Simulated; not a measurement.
## Collinear magnetic orders of EuZn2Sb2

A self-consistent run ends on one state, which hangs on the start. Several orders of EuZn2Sb2 are therefore started and their energies compared.

Method: LDA with U = 6 eV on Eu f; plane-wave spin-polarised DFT, collinear, default PAW files, self-consistent single point.

**What experiment says.**

“Observation of paramagnetic spin-degeneracy lifting in EuZn2Sb2” (2024, arxiv:2407.14481) reports for EuZn2Sb2, trigonal, by SQUID magnetisation (single crystal grown from Zn-Sb flux, 1.72 K): moment (saturated moment per Eu, field in ab plane above 3.4 T) 6.59 μB [field-polarised saturation moment converted from 70 emu/g, not the zero-field ordered …].

### 1. The structure

The structure is trigonal, space group P-3m1 (No. 164). The conventional cell has a = 4.511 Å, b = 4.511 Å, c = 7.523 Å, α = 90.00°, β = 90.00°, γ = 120.00°. Eu has 6 Sb at 3.29 Å nearest. Nearest to Zn lie 4 Sb at 2.70 to 2.79 Å. Sb has 4 Zn at 2.70 to 2.79 Å and 3 Eu at 3.29 Å nearest. Farther neighbours are not listed.

### 2. Start 1: ferro +

The density is converged from the given moments; the state reached depends on that start.

All moments start parallel, the simplest order.

File input.yaml:

```yaml
crystal:
  lattice:
    - [4.5108652591, 0.0, 0.0]
    - [-2.2554326296, 3.9065239075, 0.0]
    - [0.0, 0.0, 7.52254615]
  atoms:
    - { symbol: Eu, position: [0.0, 0.0, 0.0], spin: 7.0 }
    - { symbol: Zn, position: [0.66666667, 0.33333333, 0.36150299] }
    - { symbol: Zn, position: [0.33333333, 0.66666667, 0.63849701] }
    - { symbol: Sb, position: [0.66666667, 0.33333333, 0.73257433] }
    - { symbol: Sb, position: [0.33333333, 0.66666667, 0.26742567] }
magnetization:
  spin_polarized: true
kpoints:
  mp_grid: { grid: [10, 10, 6] }
hamiltonian:
  xc: lda
  hubbard: { sites: [{ species: Eu, l: f, u_eff: 6.0 }] }
scf:
  occupations: { method: fermi_dirac, width: 0.05 }
  lower_state_search: "off"
checkpoint:
  write: ground.run
  compress: false
  write_wavefunctions: false
  write_every: 100000
```

Started as:

```bash
$ dft run input.yaml --threads 4 --pin off --max-ram 8192MiB --backend cpu --events-out ev --progress --plain --runs-dir out
```

Numbers of over 12 decimals in the logs are rounded to 6 here.

The program printed:

```text
Eu: projections on atomic orbitals take those of the free atom [Kr 4d10] 4f7 5s2 5p6 5d0 6s2, of charge +0.00 (hamiltonian.pseudopotentials.projection_atoms); the dataset's partial waves leave at most 1.0e-3 of an orbital's norm unspanned inside its sphere
Zn: projections on atomic orbitals take those of the free atom [Ar] 3d10 4s2, of charge +0.00 (hamiltonian.pseudopotentials.projection_atoms); the dataset's partial waves leave at most 6.8e-7 of an orbital's norm unspanned inside its sphere
Sb: projections on atomic orbitals take those of the free atom [Kr] 4d10 5s2 5p3, of charge +0.00 (hamiltonian.pseudopotentials.projection_atoms); the dataset's partial waves leave at most 3.6e-6 of an orbital's norm unspanned inside its sphere
Engine: dft, aarch64-unknown-linux-gnu
Pseudopotentials: kind: paw
Pseudopotential: Eu, paw, valence charge 17, recommended cutoff 420 eV (normal), Eu.paw
Pseudopotential: Zn, paw, valence charge 12, recommended cutoff 420 eV (normal), Zn.paw
Pseudopotential: Sb, paw, valence charge 15, recommended cutoff 420 eV (normal), Sb.paw
Functional definition: SPW92
  exchange = slater_x
  correlation = pw_c
Crystal: 5 atoms, lattice volume = 132.561 Å³
Basis set: ecut = 420 eV, 2575 PW (Γ)
Bands: 47, of which v1, the nominal top of the filled ones, is band 36 counted from 1 (35 counted from 0)
Symmetry: 12 space group operations
Space group: P-3m1 (ITA 164), of the structure as read, at distance tolerance 5.1e-5 Å
Magnetic group: BNS 164.85 (UNI 1315), of the structure as read, at distance tolerance 5.1e-5 Å
k-points: 72 of 600
Non-local potential: Eu, projectors of the file, l = 0: 3, l = 1: 2, l = 2: 2, l = 3: 3
Non-local potential: Zn, projectors of the file, l = 0: 2, l = 1: 2, l = 2: 3, l = 3: 1
Non-local potential: Sb, projectors of the file, l = 0: 2, l = 1: 2, l = 2: 2, l = 3: 2
PAW form: soft (Blöchl's): semilocal exchange-correlation on the pseudo side does not see the compensation charge
PAW frozen core: Eu, regenerated for the run's functional, and the local potential with it (the file was generated under x = pbe(κ = 0.804, μ = 0.219515), c = pbe(β = 0.066725))
PAW frozen core: Zn, regenerated for the run's functional, and the local potential with it (the file was generated under x = pbe(κ = 0.804, μ = 0.219515), c = pbe(β = 0.066725))
PAW frozen core: Sb, regenerated for the run's functional, and the local potential with it (the file was generated under x = pbe(κ = 0.804, μ = 0.219515), c = pbe(β = 0.066725))
PAW one-centre angular grid: Eu, 590 points (default); XC on 64 Gauss nodes
PAW one-centre angular grid: Zn, 590 points (default); XC on 64 Gauss nodes
PAW one-centre angular grid: Sb, 590 points (default); XC on 64 Gauss nodes
Initial density: superposition of atomic densities (chi_scale 0.1, normalization cell)
Starting moments: Σ|m| = 7 μB on 1 of 5 sites
Initial wavefunctions: pseudopotential atomic-orbital guess
Functional: x = slater, c = lda
SCF iter   1: F=—  HF=-27731.287787 eV  |F-HF|=—  |Δ(HF+E_count)|=         —  Δρ=1.81e-1 (↑1.81e-1 ↓1.35e-1)  dr2=6.90e0  dr2_m=2.98e1  M=7.054 μB ∫|m|=7.584 μB  β_m=1.00  ethr=3.10e-3  ⟨swp⟩=7.0  Hψ=29461  notcnv=0
preconditioner: auto → Kerker (q_TF=auto, 2.459 Å⁻¹)  [metal: Δε(μ)=0.036 eV  Ē_g=9.956 eV  σ=0.050 eV  W_gap=0.18  n_scr=34 (ndim 8)  ℏωp=22.6 eV  f_vac=0.016  D(μ)=0.60/eV (n_scr^D=2)]
spin=Collinear: Kerker preconditioning applied to the charge; magnetization (m = ρ↑ − ρ↓) channel mixes plain (no charge-response kernel on spin).
SCF iter   2: F=—  HF=-27723.323127 eV  |F-HF|=—  |Δ(HF+E_count)|=    7.96e0  Δρ=3.39e-2 (↑3.39e-2 ↓1.55e-2)  dr2=2.50e0  dr2_m=5.72e-1  M=7.001 μB ∫|m|=7.352 μB  β_m=1.00  ethr=3.10e-3  ⟨swp⟩=3.0  Hψ=17245  notcnv=0  defer=644
SCF iter   3: F=—  HF=-27725.803715 eV  |F-HF|=—  |Δ(HF+E_count)|=    2.48e0  Δρ=8.01e-3 (↑8.01e-3 ↓5.90e-3)  dr2=6.99e-1  dr2_m=6.43e-3  M=6.995 μB ∫|m|=7.255 μB  β_m=1.00  ethr=3.10e-3  ⟨swp⟩=3.7  Hψ=12099  notcnv=0  defer=639
SCF iter   4: F=—  HF=-27728.641817 eV  |F-HF|=—  |Δ(HF+E_count)|=    2.84e0  Δρ=6.80e-3 (↑6.80e-3 ↓2.54e-3)  dr2=6.24e-2  dr2_m=1.56e-2  M=6.996 μB ∫|m|=7.204 μB  β_m=0.30  ethr=9.84e-4  ⟨swp⟩=3.5  Hψ=15056  notcnv=0  defer=553
SCF iter   5: F=—  HF=-27730.741227 eV  |F-HF|=—  |Δ(HF+E_count)|=    2.10e0  Δρ=3.87e-3 (↑1.73e-3 ↓3.87e-3)  dr2=3.43e-2  dr2_m=6.10e-3  M=6.998 μB ∫|m|=7.200 μB  β_m=1.00  ethr=8.78e-5  ⟨swp⟩=2.7  Hψ=15819  notcnv=0  defer=544
SCF iter   6: F=—  HF=-27731.395548 eV  |F-HF|=—  |Δ(HF+E_count)|=   6.54e-1  Δρ=1.85e-3 (↑1.85e-3 ↓1.70e-3)  dr2=1.89e-2  dr2_m=1.37e-3  M=6.997 μB ∫|m|=7.189 μB  β_m=1.00  ethr=4.83e-5  ⟨swp⟩=2.5  Hψ=12714  notcnv=0  defer=544
SCF iter   7: F=—  HF=-27731.661708 eV  |F-HF|=—  |Δ(HF+E_count)|=   2.66e-1  Δρ=3.52e-3 (↑3.52e-3 ↓6.61e-4)  dr2=1.52e-2  dr2_m=3.81e-3  M=6.995 μB ∫|m|=7.178 μB  β_m=0.30  ethr=2.66e-5  ⟨swp⟩=3.0  Hψ=13748  notcnv=0  defer=544
SCF iter   8: F=—  HF=-27731.756244 eV  |F-HF|=—  |Δ(HF+E_count)|=   9.45e-2  Δρ=1.04e-3 (↑1.04e-3 ↓7.73e-4)  dr2=1.80e-3  dr2_m=5.14e-4  M=6.996 μB ∫|m|=7.183 μB  β_m=1.00  ethr=2.14e-5  ⟨swp⟩=2.3  Hψ=11231  notcnv=0  defer=544
SCF iter   9: F=—  HF=-27731.811286 eV  |F-HF|=—  |Δ(HF+E_count)|=   5.50e-2  Δρ=4.35e-4 (↑4.19e-4 ↓4.35e-4)  dr2=4.89e-4  dr2_m=6.71e-5  M=6.997 μB ∫|m|=7.182 μB  β_m=1.00  ethr=2.53e-6  ⟨swp⟩=2.0  Hψ=12430  notcnv=0  defer=544
SCF iter  10: F=—  HF=-27731.836610 eV  |F-HF|=—  |Δ(HF+E_count)|=   2.53e-2  Δρ=3.59e-4 (↑3.59e-4 ↓2.08e-4)  dr2=2.85e-4  dr2_m=4.53e-5  M=6.997 μB ∫|m|=7.182 μB  β_m=0.30  ethr=6.89e-7  ⟨swp⟩=2.2  Hψ=11545  notcnv=0  defer=544
SCF iter  11: F=—  HF=-27731.848068 eV  |F-HF|=—  |Δ(HF+E_count)|=   1.15e-2  Δρ=2.05e-4 (↑2.05e-4 ↓1.30e-4)  dr2=3.79e-5  dr2_m=2.19e-5  M=6.997 μB ∫|m|=7.181 μB  β_m=0.30  ethr=4.01e-7  ⟨swp⟩=2.0  Hψ=11345  notcnv=0  defer=544
Mixer restart at iter 11: flushing history
spin-set hold released at iteration 11 (settled: charge residual and site-moment steps within their bounds): the magnetisation degrees of freedom join the quasi-Newton model from the next iteration; the mixer history was flushed
SCF iter  12: F=—  HF=-27731.854060 eV  |F-HF|=—  |Δ(HF+E_count)|=   5.99e-3  Δρ=1.49e-4 (↑1.11e-4 ↓1.49e-4)  dr2=1.79e-5  dr2_m=1.52e-5  M=6.997 μB ∫|m|=7.181 μB  β_m=0.65  ethr=5.34e-8  ⟨swp⟩=2.6  Hψ=12395  notcnv=0  defer=544
SCF iter  13: F=—  HF=-27731.860321 eV  |F-HF|=—  |Δ(HF+E_count)|=   6.26e-3  Δρ=4.96e-4 (↑4.96e-4 ↓6.75e-5)  dr2=1.99e-4  dr2_m=9.40e-5  M=6.997 μB ∫|m|=7.179 μB  β_m=0.52  ethr=2.52e-8  ⟨swp⟩=3.0  Hψ=16835  notcnv=0  defer=544
SCF iter  14: F=—  HF=-27731.860204 eV  |F-HF|=—  |Δ(HF+E_count)|=   1.17e-4  Δρ=1.06e-4 (↑1.06e-4 ↓6.66e-5)  dr2=3.87e-6  dr2_m=8.58e-6  M=6.997 μB ∫|m|=7.180 μB  β_m=0.76  ethr=2.52e-8  ⟨swp⟩=2.5  Hψ=12095  notcnv=0  defer=541
SCF iter  15: F=—  HF=-27731.860208 eV  |F-HF|=—  |Δ(HF+E_count)|=   4.03e-6  Δρ=3.20e-5 (↑3.20e-5 ↓1.43e-5)  dr2=1.32e-6  dr2_m=5.24e-7  M=6.997 μB ∫|m|=7.180 μB  β_m=0.88  ethr=5.46e-9  ⟨swp⟩=2.0  Hψ=9979  notcnv=0  defer=541
SCF iter  16: F=—  HF=-27731.860208 eV  |F-HF|=—  |Δ(HF+E_count)|=   8.91e-9  Δρ=7.54e-6 (↑7.54e-6 ↓7.41e-6)  dr2=3.77e-7  dr2_m=1.33e-9  M=6.997 μB ∫|m|=7.180 μB  β_m=0.85  ethr=1.86e-9  ⟨swp⟩=2.0  Hψ=9930  notcnv=0  defer=541
SCF iter  17: F=—  HF=-27731.860208 eV  |F-HF|=—  |Δ(HF+E_count)|=   2.35e-8  Δρ=4.46e-6 (↑4.46e-6 ↓4.29e-6)  dr2=1.88e-7  dr2_m=8.31e-10  M=6.997 μB ∫|m|=7.180 μB  β_m=0.81  ethr=5.31e-10  ⟨swp⟩=2.0  Hψ=8473  notcnv=0  defer=541
SCF iter  18: F=-27731.860208 eV  HF=-27731.860208 eV  |F-HF|=2.49e-8  |Δ(HF+E_count)|=   3.94e-8  Δρ=1.29e-6 (↑1.27e-6 ↓1.29e-6)  dr2=4.61e-8  dr2_m=2.62e-11  M=6.997 μB ∫|m|=7.180 μB  ethr=1.41e-10  ⟨swp⟩=14.2  Hψ=27758  notcnv=0
SCF 1 converged in 18 iterations: F = -27731.860208 eV  dr2 = 4.61e-8
  greatest PAW one-centre occupation: 1.000 electrons in one spin orbital (limit 2), on the Eu atom at site 0 (counted from 0), in its partial waves of l = 0
SCF converged after 18 iterations
Magnetization: 6.9968 μB (38.9984 up, 32.0016 down)
Absolute magnetization: 7.1816 μB (∫|ρ↑−ρ↓|, with the PAW one-centre terms)
Spin contamination: 0.0234 ħ² per cell (⟨S²⟩ above its minimum at these occupations)
Per-site moments (μB) at R_I (Å): [(6.927661, 1.357474), (-0.00790862, 1.113252), (-0.00790862, 1.113252), (-0.020359, 1.113252), (-0.020359, 1.113252)]
Free energy (F): -27731.860208 eV
Harris-Foulkes:  -27731.860208 eV  (|F-HF|=2.49e-8)
Internal energy: -27731.857317 eV  (E = F + TS)
E sigma→0 (E₀):  -27731.858762 eV
Entropy (-TS):   -0.002891 eV (-0.578 meV/atom)
Fermi energy:    9.314358 eV
--- Per-component energies (eV) ---
  E_band       = -333.170581
  E_kinetic    = 1031.430437
  E_local      = -8887.421953  (includes V_loc(G=0)·N_el)
  E_nonlocal   = 2453.567159
  E_hartree    = 3808.096212
  E_xc         = -721.364372
  E_vxc        = -502.903521  (∫ρ·V_xc dr)
  E_hubbard    = 0.095036  (on-site DFT+U / exact-exchange correction)
  E_vhub       = -20.777680  (the Hubbard potential's part of the band-sum identity)
  E_paw        = -18560.433923  (= ΣΔE_a)
  E_vpaw       = -2023.254589  (= ΣTr[D̂ρ^β])
  E_aug_tail   = -0.000719  (compensation charges beyond the density's cutoff)
  E_ewald      = -6861.192012
  E_core_change = 5.366818  (= ΣΔE_core)
  E_smearing   = -0.002891  (= −TS)
  E_closure    = -0.000000  (closes the sum)
  Σ components = -27731.860208   (vs F -27731.860208, Δ=0.00e0)
Occupation matrices written to <dir>
```

Run time: 28 s. Hardware: 4 threads of Arm Neoverse V2, shared host; peak memory 1.1 GiB.

Reading the cycles: dr2 is the Hartree energy of the density residual (eV), the measure of convergence; HF is the Harris–Foulkes estimate of the energy, which meets the free energy F at convergence.

Site moment by atom:

```csv
atom,site moment (μB)
Eu1,6.93
Zn2,-0.01
Zn3,-0.01
Sb4,-0.02
Sb5,-0.02
```

The run ends ferromagnetic, with moments up to 6.93 μB.

### 3. Run 2 (antiferro q=(0,1/2,0) +−)

Wavevectors q are in fractions of the reciprocal vectors of the first cell as typed.

Now an order with opposed moments, at the same cutoff and smearing.

The cell is doubled to 10 atoms to hold this order.

input.yaml, the sections that differ from step 2:

```yaml
crystal:
  lattice:
    - [4.5108652591, 0.0, 0.0]
    - [-4.5108652592, 7.813047815, 0.0]
    - [0.0, 0.0, 7.52254615]
  atoms:
    - { symbol: Eu, position: [0.0, 0.0, 0.0], spin: 7.0 }
    - { symbol: Eu, position: [0.0, 0.5, 0.0], spin: -7.0 }
    - { symbol: Zn, position: [0.66666667, 0.166666665, 0.36150299] }
    - { symbol: Zn, position: [0.66666667, 0.666666665, 0.36150299] }
    - { symbol: Zn, position: [0.33333333, 0.333333335, 0.63849701] }
    - { symbol: Zn, position: [0.33333333, 0.833333335, 0.63849701] }
    - { symbol: Sb, position: [0.66666667, 0.166666665, 0.73257433] }
    - { symbol: Sb, position: [0.66666667, 0.666666665, 0.73257433] }
    - { symbol: Sb, position: [0.33333333, 0.333333335, 0.26742567] }
    - { symbol: Sb, position: [0.33333333, 0.833333335, 0.26742567] }
kpoints:
  mp_grid: { grid: [10, 5, 6] }
# magnetization, hamiltonian, scf, checkpoint: as in step 2
```

The program printed:

```text
[...]
Crystal: 10 atoms, lattice volume = 265.122 Å³
Basis set: ecut = 420 eV, 5165 PW (Γ)
Bands: 94, of which v1, the nominal top of the filled ones, is band 71 counted from 1 (70 counted from 0)
Symmetry: 4 space group operations
[...]
k-points: 96 of 300
[...]
Starting moments: Σ|m| = 14 μB on 2 of 10 sites
Starting magnetic order: antiferromagnet; a translation exchanges its spin sublattices: spin-degenerate at every k-point
[...]
SCF iter   1: F=—  HF=-55462.692130 eV  |F-HF|=—  |Δ(HF+E_count)|=         —  Δρ=1.59e-1 (↑1.59e-1 ↓1.59e-1)  dr2=1.39e1  dr2_m=5.97e1  M=0.000 μB ∫|m|=14.987 μB  β_m=1.00  ethr=3.10e-3  ⟨swp⟩=6.0  Hψ=39216  notcnv=0  defer=11
[...]
SCF iter  19: F=-55463.719479 eV  HF=-55463.719479 eV  |F-HF|=1.18e-8  |Δ(HF+E_count)|=   9.84e-9  Δρ=6.00e-7 (↑6.00e-7 ↓6.00e-7)  dr2=1.81e-8  dr2_m=2.57e-11  M=0.000 μB ∫|m|=14.299 μB  ethr=7.04e-11  ⟨swp⟩=14.7  Hψ=41555  notcnv=0
SCF 1 converged in 19 iterations: F = -55463.719479 eV  dr2 = 1.81e-8
[...]
SCF converged after 19 iterations
Magnetization: 0.0000 μB (71.0000 up, 71.0000 down)
Absolute magnetization: 14.3029 μB (∫|ρ↑−ρ↓|, with the PAW one-centre terms)
[...]
Per-site moments (μB) at R_I (Å): [(6.933167, 1.357474), (-6.933167, 1.357474), (0.00214804, 1.113252), (-0.00214804, 1.113252), (-0.00214804, 1.113252), (0.00214804, 1.113252), (-0.00190653, 1.113252), (0.00190653, 1.113252), (0.00190653, 1.113252), (-0.00190653, 1.113252)]
Free energy (F): -55463.719479 eV
[...]
Internal energy: -55463.713972 eV  (E = F + TS)
E sigma→0 (E₀):  -55463.716726 eV
Entropy (-TS):   -0.005507 eV (-0.551 meV/atom)
Fermi energy:    9.319276 eV
[...]
Occupation matrices written to <dir>
```

Elapsed: 70 s, on 4 threads; peak memory 3.5 GiB; 4.6 min of CPU time.

Site moment by atom:

```csv
atom,site moment (μB)
Eu1,6.93
Eu2,-6.93
Zn3,0.00
Zn4,0.00
Zn5,0.00
Zn6,0.00
Sb7,0.00
Sb8,0.00
Sb9,0.00
Sb10,0.00
```

The run ends antiferromagnetic, with moments up to 6.93 μB, 0.0936 meV an atom above the first run in free energy.

### 4. Ranking

Lowest of the starts tried; no proof of the ground state. Ranking, by row:

```csv
typed order,final state,order kept,energy over the lowest (meV an atom),energy (meV a magnetic atom),largest moment (μB),net moment (μB a cell),atoms
ferro +,ferromagnetic,yes,0,0,6.928,6.997,5
"antiferro q=(0,1/2,0) +-",antiferromagnetic,yes,0.094,0.468,6.933,0,10
```

### 5. Outcome

* lowest state found: ferromagnetic (typed ferro +)
* largest site moment in that state: 6.93 μB
* net moment a cell in that state: 7 μB
* next state: antiferromagnetic, 0.468 meV a magnetic atom higher

Of the runs that finished, the ferromagnetic state from the start «ferro +» lies lowest, with moments up to 6.93 μB, 0.47 meV a magnetic atom below the next, an antiferromagnetic state. The two lowest states lie so close that the mesh, the functional or spin–orbit coupling could swap them. The moments on Eu change by no more than 1 % between the orders, so they keep their size.

To bear in mind: Only free energies at a smearing of 0.05 eV are compared; with states at the Fermi level the differences shift at zero width. Only 2 distinct end states were reached, which is no proof of the ground state: further patterns and wavevectors are not in the ranking. Computed site moments are spin alone, and a bulk measurement is set against the net moment of the parallel state; measured ones hold the orbital part as well. The cell is a computed entry of a database, at its computed volume; whether it is the phase that this substance takes at low temperature was not checked, so the results belong to this structure alone. The program's own search for lower states was off in the run that this rests on. The 4f shell is half filled, so it carries no orbital moment to first order.

Calculation against experiment:

| quantity | measured | LDA with U = 6 eV on Eu f |
| --- | --- | --- |
| moment (net of the parallel state, a Eu) (μB) | 6.59 | 7.00 (+6.2 %) |

Measured values from arxiv:2407.14481 (2024).

**Verdict.** The moment is off by +6.2 %. No cell relaxation is part of this session.

[Logs and program files are shortened in this print: banners, set-up blocks, solver, clock and traceback lines can be left out without a mark of their own.]

[Logs are printed without paths, hosts, clocks, repeated set-up lines and the standing remarks that a program may print on its own settings, such as how far it seeks lower states.]

[Hosts, paths, dates, database ids (printed as entryN), source tags and the programs' standing remarks are cut or masked in the printed files.]

[Where a cell is said to come from a database of computed structures, the database is the Materials Project.]
